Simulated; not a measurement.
The system is SbAs (model structure).

The cell holds 2 atoms: 1 Sb and 1 As. Its edges and angles: a = 3.713 Å, b = 3.713 Å, c = 26.632 Å, α = 90.0°, β = 90.0°, γ = 60.0°. All Bi replaced by As in a single layer of BiSb. Vacuum lies along c.

```xyz
2
Lattice="3.7134 0.0000 0.0000 1.8567 3.2159 0.0000 0.0000 0.0000 26.6317" Properties=species:S:1:pos:R:3
Sb    0.0000    0.0000    9.5325
As    1.8567    1.0720    8.0250
```

Method: DFT, PBE, plane-wave PAW, default files, scalar-relativistic, independent-particle optical response without local fields. Run with response mesh 15×15×1, line width 0.1 eV, cutoff 420 eV, fixed occupations, geometry relaxed. Values taken over the cell's volume include its vacuum. The atoms keep their fractional positions in the strained cell; they aren't relaxed. Excitons and phonon-assisted transitions are missing, and so are local fields; PBE gaps are as a rule too small, which pulls the onset down and the polarisability up.

Question: Give the Im polarisability per area against photon energy at this level of theory.

Light drives vertical transitions, so the absorption sets in only above the least direct gap, 2.08 eV, apart from the broadening. Distinct peaks of the Im polarisability per area, E ∥ x or y stand at 2.90 and 3.30 eV; the one at 2.9 eV is strongest. It passes 3 % of its top at 2.05 eV.

The Im polarisability per area, E ∥ x or y has structure finer than the step of the table below, so its rows give means over 0.5 eV, whole bins alone (the curve runs from 0 to 20 eV). Peaks (eV: height): 2.90: 17.1, 3.30: 16.6.

Table of Im polarisability per area, E ∥ x or y by photon energy; means over each step:

photon energy (eV), Im polarisability per area, E ∥ x or y (Å) and a bar:
```
      1.5        0.0 
      2.0        1.3 ###
      2.5        7.6 ###############
      3.0       14.8 ##############################
      3.5       11.3 #######################
      4.0        5.1 ##########
      4.5        5.2 ##########
      5.0        5.1 ##########
      5.5        3.2 #######
      6.0        1.8 ####
      6.5        0.9 ##
      7.0        1.0 ##
      7.5        1.2 ##
      8.0        0.9 ##
      8.5        0.6 #
      9.0        0.5 #
      9.5        0.6 #
     10.0        0.6 #
     10.5        0.5 #
     11.0        0.4 #
     11.5        0.3 #
     12.0        0.2 
     12.5        0.2 
     13.0        0.2 
     13.5        0.1 
     14.0        0.1 
     14.5        0.1 
     15.0        0.1 
     15.5        0.1 
     16.0        0.1 
     16.5        0.1 
     17.0        0.1 
     17.5        0.1 
     18.0        0.0 
     18.5        0.0 
     19.0        0.0 
     19.5        0.0
```

Cost of the run (SCF and optical response, PBE, SbAs, 2 atoms, k-mesh 8×8×1, cutoff 420 eV, dense mesh 15×15×1): 40 s of wall time on 4 threads of Intel Xeon Platinum 8488C (Sapphire Rapids), shared host.

[Logs are printed without paths, hosts, clocks, repeated set-up lines and the standing remarks that a program may print on its own settings, such as how far it seeks lower states.]

[Hosts, paths, dates, database ids (printed as entryN), source tags and the programs' standing remarks are cut or masked in the printed files.]
